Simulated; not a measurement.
# The substitutional impurity Rb_Mg in MgF2 (P4_2/mnm) at charge 0

Wanted: the geometry of Rb_Mg at charge 0 in MgF2 (P4_2/mnm), and the states that it brings. We take a cell of 72 host atoms with 1 Mg taken out and 1 Rb put in.

Program: an electronic-structure code. Level of theory: plane-wave PAW DFT, PBEsol; relaxation and single points of a defect supercell. Results are calculated unless marked as measured.

### 1. Starting point

The cell holds 72 atoms: 23 Mg, 48 F and 1 Rb. Cell: a = 9.279 Å, b = 9.279 Å, c = 9.191 Å, α = 90.0°, β = 90.0°, γ = 90.0°. It derives from MgF2 (space group P4_2/mnm). Nearest the centre at fractional (0.500, 0.500, 0.667): Rb68 at 0.00 Å, F15 at 1.99 Å, F71 at 1.99 Å, F28 at 2.00 Å, F54 at 2.00 Å, F34 at 2.00 Å, F48 at 2.00 Å, Mg62 at 3.06 Å.

Screening for the image-charge correction: ε∞ = (2.03, 2.03, 2.06), ε0 = (5.73, 5.73, 4.84), from a response run on this crystal (DFPT, PBEsol) at that run's own cell.

The cell's shortest repeat is 9.2 Å.

The run is spin-polarised, with the moment locked to 1 μB.

### 2. Geometry, PBEsol

Random displacements of about 0.05 Å break the site symmetry at the start, so that the relaxation can reach a distorted minimum if there is one. Forces are taken at one point at (¼, ¼, ¼). The electron count is odd, so at least one spin is unpaired; this run locks the moment at 1 μB.

q0_M1.relax/input.yaml reads:

```yaml
crystal:
  lattice:
    - [9.27873723, 0.0, 0.0]
    - [0.0, 9.27873723, 0.0]
    - [0.0, 0.0, 9.19092355]
  atoms:
    - { symbol: Mg, position: [0.25, 0.25, 0.16666667] }
    - { symbol: Mg, position: [0.0, 0.0, 0.0] }
    - { symbol: F, position: [0.34826869, 0.34826869, 0.0] }
    - { symbol: F, position: [0.40173131, 0.09826869, 0.16666667] }
    - { symbol: F, position: [0.15173131, 0.15173131, 0.0] }
    - { symbol: F, position: [0.09826869, 0.40173131, 0.16666667] }
    - { symbol: Mg, position: [0.25, 0.25, 0.5] }
    - { symbol: Mg, position: [0.0, 0.0, 0.33333333] }
    - { symbol: F, position: [0.34826869, 0.34826869, 0.33333333] }
    - { symbol: F, position: [0.40173131, 0.09826869, 0.5] }
    - { symbol: F, position: [0.15173131, 0.15173131, 0.33333333] }
    - { symbol: F, position: [0.09826869, 0.40173131, 0.5] }
    - { symbol: Mg, position: [0.25, 0.25, 0.83333333] }
    - { symbol: Mg, position: [0.0, 0.0, 0.66666667] }
    - { symbol: F, position: [0.34826869, 0.34826869, 0.66666667] }
    - { symbol: F, position: [0.40173131, 0.09826869, 0.83333333] }
    - { symbol: F, position: [0.15173131, 0.15173131, 0.66666667] }
    - { symbol: F, position: [0.09826869, 0.40173131, 0.83333333] }
    - { symbol: Mg, position: [0.25, 0.75, 0.16666667] }
    - { symbol: Mg, position: [0.0, 0.5, 0.0] }
    - { symbol: F, position: [0.34826869, 0.84826869, 0.0] }
    - { symbol: F, position: [0.40173131, 0.59826869, 0.16666667] }
    - { symbol: F, position: [0.15173131, 0.65173131, 0.0] }
    - { symbol: F, position: [0.09826869, 0.90173131, 0.16666667] }
    - { symbol: Mg, position: [0.25, 0.75, 0.5] }
    - { symbol: Mg, position: [0.0, 0.5, 0.33333333] }
    - { symbol: F, position: [0.34826869, 0.84826869, 0.33333333] }
    - { symbol: F, position: [0.40173131, 0.59826869, 0.5] }
    - { symbol: F, position: [0.15173131, 0.65173131, 0.33333333] }
    - { symbol: F, position: [0.09826869, 0.90173131, 0.5] }
    - { symbol: Mg, position: [0.25, 0.75, 0.83333333] }
    - { symbol: Mg, position: [0.0, 0.5, 0.66666667] }
    - { symbol: F, position: [0.34826869, 0.84826869, 0.66666667] }
    - { symbol: F, position: [0.40173131, 0.59826869, 0.83333333] }
    - { symbol: F, position: [0.15173131, 0.65173131, 0.66666667] }
    - { symbol: F, position: [0.09826869, 0.90173131, 0.83333333] }
    - { symbol: Mg, position: [0.75, 0.25, 0.16666667] }
    - { symbol: Mg, position: [0.5, 0.0, 0.0] }
    - { symbol: F, position: [0.84826869, 0.34826869, 0.0] }
    - { symbol: F, position: [0.90173131, 0.09826869, 0.16666667] }
    - { symbol: F, position: [0.65173131, 0.15173131, 0.0] }
    - { symbol: F, position: [0.59826869, 0.40173131, 0.16666667] }
    - { symbol: Mg, position: [0.75, 0.25, 0.5] }
    - { symbol: Mg, position: [0.5, 0.0, 0.33333333] }
    - { symbol: F, position: [0.84826869, 0.34826869, 0.33333333] }
    - { symbol: F, position: [0.90173131, 0.09826869, 0.5] }
    - { symbol: F, position: [0.65173131, 0.15173131, 0.33333333] }
    - { symbol: F, position: [0.59826869, 0.40173131, 0.5] }
    - { symbol: Mg, position: [0.75, 0.25, 0.83333333] }
    - { symbol: Mg, position: [0.5, 0.0, 0.66666667] }
    - { symbol: F, position: [0.84826869, 0.34826869, 0.66666667] }
    - { symbol: F, position: [0.90173131, 0.09826869, 0.83333333] }
    - { symbol: F, position: [0.65173131, 0.15173131, 0.66666667] }
    - { symbol: F, position: [0.59826869, 0.40173131, 0.83333333] }
    - { symbol: Mg, position: [0.75, 0.75, 0.16666667] }
    - { symbol: Mg, position: [0.5, 0.5, 0.0] }
    - { symbol: F, position: [0.84826869, 0.84826869, 0.0] }
    - { symbol: F, position: [0.90173131, 0.59826869, 0.16666667] }
    - { symbol: F, position: [0.65173131, 0.65173131, 0.0] }
    - { symbol: F, position: [0.59826869, 0.90173131, 0.16666667] }
    - { symbol: Mg, position: [0.75, 0.75, 0.5] }
    - { symbol: Mg, position: [0.5, 0.5, 0.33333333] }
    - { symbol: F, position: [0.84826869, 0.84826869, 0.33333333] }
    - { symbol: F, position: [0.90173131, 0.59826869, 0.5] }
    - { symbol: F, position: [0.65173131, 0.65173131, 0.33333333] }
    - { symbol: F, position: [0.59826869, 0.90173131, 0.5] }
    - { symbol: Mg, position: [0.75, 0.75, 0.83333333] }
    - { symbol: Rb, position: [0.5, 0.5, 0.66666667] }
    - { symbol: F, position: [0.84826869, 0.84826869, 0.66666667] }
    - { symbol: F, position: [0.90173131, 0.59826869, 0.83333333] }
    - { symbol: F, position: [0.65173131, 0.65173131, 0.66666667] }
    - { symbol: F, position: [0.59826869, 0.90173131, 0.83333333] }
  host:
    repeats: [2, 2, 3]
    atoms:
      - { symbol: Mg, position: [0.5, 0.5, 0.5] }
      - { symbol: Mg, position: [0.0, 0.0, 0.0] }
      - { symbol: F, position: [0.69653738, 0.69653738, 0.0] }
      - { symbol: F, position: [0.80346262, 0.19653738, 0.5] }
      - { symbol: F, position: [0.30346262, 0.30346262, 0.0] }
      - { symbol: F, position: [0.19653738, 0.80346262, 0.5] }
basis:
  ecutwfc: 420
  xc_grid: 2
hamiltonian:
  xc: pbesol
  pseudopotentials: { kind: paw, paw: { folder: soft_1 }, xc_functional: pbe }
kpoints:
  mp_grid: { grid: [1, 1, 1], shift: [0.25, 0.25, 0.25] }
magnetization:
  spin_polarized: true
  initial_magnetization: 1
  spin_locking: { lock_magnetization: hard }
scf:
  occupations: { method: fixed }
  max_iter: 80
output:
  forces: true
  charged_corrections:
    epsilon: [2.03, 2.03, 2.06]
    static_epsilon: [5.73, 5.73, 4.84]
    defect_position: [0.5, 0.5, 0.666667]
relax:
  f_tol: 0.02
  max_steps: 80
  random_displacement: { amplitude: 0.05, seed: 860 }
checkpoint:
  write: "../q0_M1.relax.run"
  compress: false
  write_wavefunctions: true
  write_every: 100000
```

On the command line:

```
> dft run input.yaml --threads 4 --pin off --max-ram 15073MiB --backend cpu --events-out ev --progress --plain --runs-dir out
```

Numbers of over 12 decimals in the logs are rounded to 6 here.

What it wrote:

```text
[... repeated set-up lines and file paths are left out, and long positions are rounded to six places ...]
Engine: dft, aarch64-unknown-linux-gnu
Pseudopotentials: kind: paw
Pseudopotential: Mg, paw, valence charge 10, recommended cutoff 420 eV (normal), soft_1/Mg.paw
Pseudopotential: F, paw, valence charge 7, recommended cutoff 420 eV (normal), soft_1/F.paw
Pseudopotential: Rb, paw, valence charge 9, recommended cutoff 420 eV (normal), soft_1/Rb.paw
Functional definition: PBEsol
  exchange = pbesol_x
  correlation = pbesol_c
Crystal: 72 atoms, lattice volume = 791.292 Å³
Basis set: ecut = 420 eV, 15483 PW (Γ), exchange–correlation on 128×128×128 points (8 copies of the dense FFT grid, shifted against one another)
Bands: 360, of which v1, the nominal top of the filled ones, is band 288 counted from 1 (287 counted from 0)
Symmetry: 1 space group operations
k-points: 1
Non-local potential: Mg, projectors of the file, l = 0: 3, l = 1: 2, l = 2: 1
Non-local potential: F, projectors of the file, l = 0: 2, l = 1: 2, l = 2: 1
Non-local potential: Rb, projectors of the file, l = 0: 3, l = 1: 2, l = 2: 2
PAW form: soft (Blöchl's): semilocal exchange-correlation on the pseudo side does not see the compensation charge
PAW frozen core: Mg, regenerated for the run's functional, and the local potential with it (the file was generated under x = pbe(κ = 0.804, μ = 0.219515), c = pbe(β = 0.066725))
PAW frozen core: F, regenerated for the run's functional, and the local potential with it (the file was generated under x = pbe(κ = 0.804, μ = 0.219515), c = pbe(β = 0.066725))
PAW frozen core: Rb, regenerated for the run's functional, and the local potential with it (the file was generated under x = pbe(κ = 0.804, μ = 0.219515), c = pbe(β = 0.066725))
PAW one-centre angular grid: Mg, 110 points (default); XC on 64 Gauss nodes
PAW one-centre angular grid: F, 110 points (default); XC on 64 Gauss nodes
PAW one-centre angular grid: Rb, 110 points (default); XC on 64 Gauss nodes
Initial density: superposition of atomic densities (chi_scale 0.1, normalization cell, long waves kept (reshape's long-wave potential 0.09 eV rms))
Starting moments: Σ|m| = 1 μB on 72 of 72 sites
Initial wavefunctions: pseudopotential atomic-orbital guess
Functional: x = pbesol(κ = 0.804, μ = 0.123457), c = pbesol(β = 0.046)
SCF iter   1: F=—  HF=-85747.091181 eV  |F-HF|=—  |Δ(HF+E_count)|=         —  Δρ=6.14e-2 (↑5.78e-2 ↓6.14e-2)  dr2=8.43e1  dr2_m=2.62e-1  M=1.000 μB ∫|m|=1.051 μB  β_m=0.30  ethr=3.10e-3  ⟨swp⟩=5.0  Hψ=2420  notcnv=0  defer=136
preconditioner: auto → Resta (q_TF=auto, 2.587 Å⁻¹)  ε∞=3.0  [insulator: Δε(μ)=0.191 eV  Ē_g=18.254 eV  n_scr=250 (ndim 8)  ℏωp=26.0 eV  f_vac=0.003  ε∞_Penn≈3.0]
spin=Collinear: Resta preconditioning applied to the charge; magnetization (m = ρ↑ − ρ↓) channel mixes plain (no charge-response kernel on spin).
SCF iter   2: F=—  HF=-85729.078335 eV  |F-HF|=—  |Δ(HF+E_count)|=    1.80e1  Δρ=3.66e-2 (↑3.35e-2 ↓3.66e-2)  dr2=2.96e1  dr2_m=4.11e-1  M=1.000 μB ∫|m|=1.099 μB  β_m=0.46  ethr=3.10e-3  ⟨swp⟩=2.5  Hψ=1307  notcnv=0  defer=136
SCF iter   3: F=—  HF=-85722.378652 eV  |F-HF|=—  |Δ(HF+E_count)|=    6.70e0  Δρ=2.57e-2 (↑1.48e-2 ↓2.57e-2)  dr2=9.63e0  dr2_m=6.72e-1  M=1.000 μB ∫|m|=1.093 μB  β_m=0.49  ethr=3.10e-3  ⟨swp⟩=2.5  Hψ=1307  notcnv=0  defer=136
SCF iter   4: F=—  HF=-85721.156636 eV  |F-HF|=—  |Δ(HF+E_count)|=    1.22e0  Δρ=1.57e-2 (↑7.80e-3 ↓1.57e-2)  dr2=3.26e0  dr2_m=2.12e-1  M=1.000 μB ∫|m|=1.085 μB  β_m=0.47  ethr=1.68e-3  ⟨swp⟩=3.0  Hψ=986  notcnv=0  defer=140
SCF iter   5: F=—  HF=-85720.439804 eV  |F-HF|=—  |Δ(HF+E_count)|=   7.17e-1  Δρ=7.78e-3 (↑3.02e-3 ↓7.78e-3)  dr2=5.56e-1  dr2_m=1.05e-1  M=1.000 μB ∫|m|=1.083 μB  β_m=0.61  ethr=5.68e-4  ⟨swp⟩=2.5  Hψ=1156  notcnv=0  defer=139
SCF iter   6: F=—  HF=-85720.446294 eV  |F-HF|=—  |Δ(HF+E_count)|=   6.49e-3  Δρ=1.71e-2 (↑1.23e-3 ↓1.71e-2)  dr2=1.75e0  dr2_m=5.11e-1  M=1.000 μB ∫|m|=1.094 μB  β_m=0.54  ethr=9.67e-5  ⟨swp⟩=3.0  Hψ=935  notcnv=0  defer=141  recentre
SCF iter   7: F=—  HF=-85720.433922 eV  |F-HF|=—  |Δ(HF+E_count)|=   1.24e-2  Δρ=7.69e-3 (↑9.79e-4 ↓7.69e-3)  dr2=3.78e-1  dr2_m=1.04e-1  M=1.000 μB ∫|m|=1.079 μB  β_m=0.49  ethr=9.67e-5  ⟨swp⟩=2.0  Hψ=1113  notcnv=0  defer=141
SCF iter   8: F=—  HF=-85720.411577 eV  |F-HF|=—  |Δ(HF+E_count)|=   2.23e-2  Δρ=6.08e-3 (↑4.70e-4 ↓6.08e-3)  dr2=2.26e-1  dr2_m=6.64e-2  M=1.000 μB ∫|m|=1.072 μB  β_m=0.45  ethr=6.57e-5  ⟨swp⟩=2.5  Hψ=737  notcnv=0  defer=141
SCF iter   9: F=—  HF=-85720.401368 eV  |F-HF|=—  |Δ(HF+E_count)|=   1.02e-2  Δρ=4.89e-3 (↑2.38e-4 ↓4.89e-3)  dr2=1.45e-1  dr2_m=4.35e-2  M=1.000 μB ∫|m|=1.070 μB  β_m=0.66  ethr=3.94e-5  ⟨swp⟩=2.0  Hψ=587  notcnv=0  defer=141
SCF iter  10: F=—  HF=-85720.395046 eV  |F-HF|=—  |Δ(HF+E_count)|=   6.32e-3  Δρ=2.89e-3 (↑1.70e-4 ↓2.89e-3)  dr2=3.03e-2  dr2_m=1.54e-2  M=1.000 μB ∫|m|=1.064 μB  β_m=0.63  ethr=2.51e-5  ⟨swp⟩=2.0  Hψ=680  notcnv=0  defer=141
SCF iter  11: F=—  HF=-85720.400907 eV  |F-HF|=—  |Δ(HF+E_count)|=   5.86e-3  Δρ=5.08e-3 (↑2.01e-4 ↓5.08e-3)  dr2=1.55e-1  dr2_m=4.69e-2  M=1.000 μB ∫|m|=1.071 μB  β_m=0.43  ethr=5.27e-6  ⟨swp⟩=2.0  Hψ=875  notcnv=0  defer=139  recentre
[...]
relax step   8: F+E_penalty+E_count = -85727.64916680 eV  Δ(F+E_penalty+E_count) = -4.099e-4 eV  max|allowed force component| = 1.196e-2 eV/Å  Δτ_max = 0.0110 Å  (17 SCF iters, accepted)
relax step   9: F+E_penalty+E_count = -85727.65266586 eV  Δ(F+E_penalty+E_count) = -3.499e-3 eV  max|allowed force component| = 1.737e-1 eV/Å  Δτ_max = 0.1832 Å  (22 SCF iters, accepted)
relax step  10: F+E_penalty+E_count = -85727.65929138 eV  Δ(F+E_penalty+E_count) = -6.626e-3 eV  max|allowed force component| = 1.389e-1 eV/Å  Δτ_max = 0.0138 Å  (12 SCF iters, dr2 threshold 3.02e-5 eV, accepted)
relax step  11: F+E_penalty+E_count = -85727.69701665 eV  Δ(F+E_penalty+E_count) = -3.773e-2 eV  max|allowed force component| = 8.285e-2 eV/Å  Δτ_max = 0.2000 Å  (22 SCF iters, dr2 threshold 1.23e-5 eV, accepted)
relax step  12: F+E_penalty+E_count = -85727.69932265 eV  Δ(F+E_penalty+E_count) = -2.306e-3 eV  max|allowed force component| = 9.353e-2 eV/Å  Δτ_max = 0.0765 Å  (19 SCF iters, dr2 threshold 2.44e-6 eV, accepted)
relax step  13: F+E_penalty+E_count = -85727.69920325 eV  Δ(F+E_penalty+E_count) = +1.194e-4 eV  max|allowed force component| = 8.697e-2 eV/Å  Δτ_max = 0.0761 Å  (19 SCF iters, dr2 threshold 3.11e-6 eV, rejected (line search))
relax step  14: F+E_penalty+E_count = -85727.69932265 eV  Δ(F+E_penalty+E_count) = -7.363e-9 eV  max|allowed force component| = 9.354e-2 eV/Å  Δτ_max = 0.0000 Å  (18 SCF iters, accepted)
relax step  15: F+E_penalty+E_count = -85727.69920372 eV  Δ(F+E_penalty+E_count) = +1.189e-4 eV  max|allowed force component| = 8.701e-2 eV/Å  Δτ_max = 0.0762 Å  (14 SCF iters, dr2 threshold 8.75e-6 eV, rejected (line search))
[...]
relax step  16: F+E_penalty+E_count = -85727.70470730 eV  Δ(F+E_penalty+E_count) = -5.385e-3 eV  max|allowed force component| = 1.897e-2 eV/Å  Δτ_max = 0.0381 Å  (16 SCF iters, accepted)
NSCF: frozen V_eff on 1 k-points
the band table was solved once a step of the walk had ended and its energy, with any forces and stress, was formed, with the checks that follow a solve (2864 applications of the Hamiltonian). They found nothing against the state; [...]
SCF converged after 16 iterations
Stability checked in part: among states of this total moment the steps that led to this state did not find it unstable. No probe was made; neither looks for a lower state of another moment (fixed_total_moment; see scf.lower_state_search)
Magnetization: 1.0000 μB (288.0000 up, 287.0000 down)
Absolute magnetization: 1.0736 μB (∫|ρ↑−ρ↓|, with the PAW one-centre terms)
Spin contamination: 0.0006 ħ² per cell (⟨S²⟩ above its minimum at these occupations)
Per-site moments (μB) at R_I (Å): [(-1.587068350180789e-5, 0.815422), (1.6271172091821198e-5, 0.813118), (3.880811861550082e-5, 0.815422), [... 69 left out ...]
Free energy (F): -85727.704707 eV
Harris-Foulkes:  -85727.704707 eV  (|F-HF|=2.47e-10)
Internal energy: -85727.704707 eV  (E = F + TS)
E sigma→0 (E₀):  -85727.704707 eV
Fermi energy:    2.452538 (↑ 2.321937, ↓ 2.452538) eV
--- Per-component energies (eV) ---
  E_band       = -9506.682321
  E_kinetic    = 11370.557179
  E_local      = -65626.107350  (includes V_loc(G=0)·N_el)
  E_nonlocal   = 8885.760641
  E_hartree    = 23015.899786
  E_xc         = -4407.818910
  E_vxc        = -5663.549179  (∫ρ·V_xc dr)
  E_paw        = -18755.982362  (= ΣΔE_a)
  E_vpaw       = -4505.172390  (= ΣTr[D̂ρ^β])
  E_aug_tail   = 0.028882  (compensation charges beyond the density's cutoff)
  E_ewald      = -40213.557325
  E_core_change = 3.514752  (= ΣΔE_core)
  E_smearing   = -0.000000  (= −TS)
  E_closure    = -0.000000  (closes the sum)
  Σ components = -85727.704707   (vs F -85727.704707, Δ=0.00e0)
--- Forces (eV/Å), atoms counted from 1 ---
  atom   1  Mg    -0.00050461    -0.00057224     0.00053407
  atom   2  Mg     0.00025518    -0.00088869    -0.00276820
  [... 12 atoms left out ...]
  atom  15  F     -0.00533898     0.00369057    -0.00403550
  [... 12 atoms left out ...]
  atom  28  F      0.00575436     0.00036785     0.01896570
  [... 5 atoms left out ...]
  atom  34  F      0.00097476    -0.00237067    -0.01401537
  atom  35  F      0.00529038     0.00247171     0.00177180
  [... 12 atoms left out ...]
  atom  48  F      0.00296919    -0.00115268    -0.00145764
  [... 5 atoms left out ...]
  atom  54  F      0.00345579    -0.00248735     0.00575864
  [... 1 atom left out ...]
  atom  56  Mg    -0.00064810     0.00209746    -0.00697959
  [... 5 atoms left out ...]
  atom  62  Mg    -0.00206764     0.00130132     0.00308801
  [... 5 atoms left out ...]
  atom  68  Rb     0.01753133    -0.00519236     0.00184750
  [... 2 atoms left out ...]
  atom  71  F     -0.01703042     0.00434068    -0.00180289
  [... 1 atom left out ...]
  max |Σ_I F_I| component: 3.40e-5 eV/Å
--- Band table (eV) ---
  k-point 0 ↑: bands = ["-68.2310", "-68.2268", "-68.1589", "-68.1583", [... 352 left out ...] "18.0489", "18.0692", "18.0973", "18.1360"]
  k-point 0 ↓: bands = ["-68.2315", "-68.2273", "-68.1589", "-68.1583", [... 352 left out ...] "18.0534", "18.0737", "18.1045", "18.1434"]
--- Relaxed structure (16 steps of the walk, 13 accepted, 0 SCFs on fresh bases) ---
  F+E_penalty+E_count = -85727.70470730 eV   max|allowed force component| = 1.897e-2 eV/Å
  atoms:
    - { symbol: Mg, position: [0.252995, 0.248656, 0.167164] }
    - { symbol: Mg, position: [-0.002310, 0.001244, 0.001392] }
    [... 12 atoms left out ...]
    - { symbol: F, position: [0.344297, 0.309943, 0.668640] }
    [... 12 atoms left out ...]
    - { symbol: F, position: [0.389407, 0.626457, 0.440332] }
    [... 5 atoms left out ...]
    - { symbol: F, position: [0.372413, 0.609472, 0.891362] }
    - { symbol: F, position: [0.159321, 0.649363, 0.664958] }
    [... 12 atoms left out ...]
    - { symbol: F, position: [0.604861, 0.394223, 0.476264] }
    [... 5 atoms left out ...]
    - { symbol: F, position: [0.604926, 0.394357, 0.855570] }
    [... 1 atom left out ...]
    - { symbol: Mg, position: [0.503559, 0.493889, 0.006701] }
    [... 5 atoms left out ...]
    - { symbol: Mg, position: [0.505665, 0.495928, 0.325172] }
    [... 5 atoms left out ...]
    - { symbol: Rb, position: [0.466020, 0.534475, 0.665962] }
    [... 2 atoms left out ...]
    - { symbol: F, position: [0.691304, 0.654757, 0.663239] }
    [... 1 atom left out ...]
```

Run time: 13 min. Hardware: 4 threads of Arm Neoverse V1, shared host; peak memory 3.1 GiB; 51 min of CPU time.

The steps of the relaxation:

```csv
step,energy less that of the first step (eV),largest force component (eV/Å)
1,0.0000,6.3958
2,-5.1119,2.5393
3,-6.9374,0.7740
4,-7.2365,0.1685
5,-7.2168,0.2441
6,-7.2527,0.0210
7,-7.2530,0.0117
8,-7.2534,0.0120
9,-7.2569,0.1737
10,-7.2635,0.1389
11,-7.3013,0.0828
12,-7.3036,0.0935
13,-7.3034,0.0870
14,-7.3036,0.0935
15,-7.3034,0.0870
16,-7.3089,0.0190
```

Relaxation steps 5, 13, 15 were tried and not accepted.

The atoms that moved most (Å, from the sites as typed, ahead of the random displacement, the mean shift of all atoms taken out):

```csv
atom,dx,dy,dz,length
F34,-0.271,0.106,0.540,0.613
F28,-0.113,0.263,-0.541,0.613
Rb68,-0.314,0.322,0.000,0.449
F71,0.369,0.030,-0.025,0.371
F15,-0.035,-0.354,0.025,0.357
F48,0.063,-0.068,-0.211,0.230
F54,0.063,-0.067,0.211,0.230
F27,-0.105,0.137,-0.046,0.178
```

The largest force component ends at 0.0190 eV/Å, within the tolerance of 0.02 eV/Å. The energy fell by 7.31 eV, counted from the randomly displaced start.

Neighbours of Rb68 at the end:

```csv
atom,distance (Å)
F34,2.352
F28,2.352
F71,2.370
F15,2.370
F54,2.528
F48,2.528
F33,3.035
F35,3.039
```

[end of part 1 of 2]

[Logs are printed without paths, hosts, clocks, repeated set-up lines and the standing remarks that a program may print on its own settings, such as how far it seeks lower states.]

[Hosts, paths, dates, database ids (printed as entryN), source tags and the programs' standing remarks are cut or masked in the printed files.]

[A defect's name tells the site on which it was built; relaxed atoms can leave that site.]

[For some hosts the program warned that the k-mesh of the response run may be too coarse for force constants and the static dielectric constant; such warnings are not shown here.]
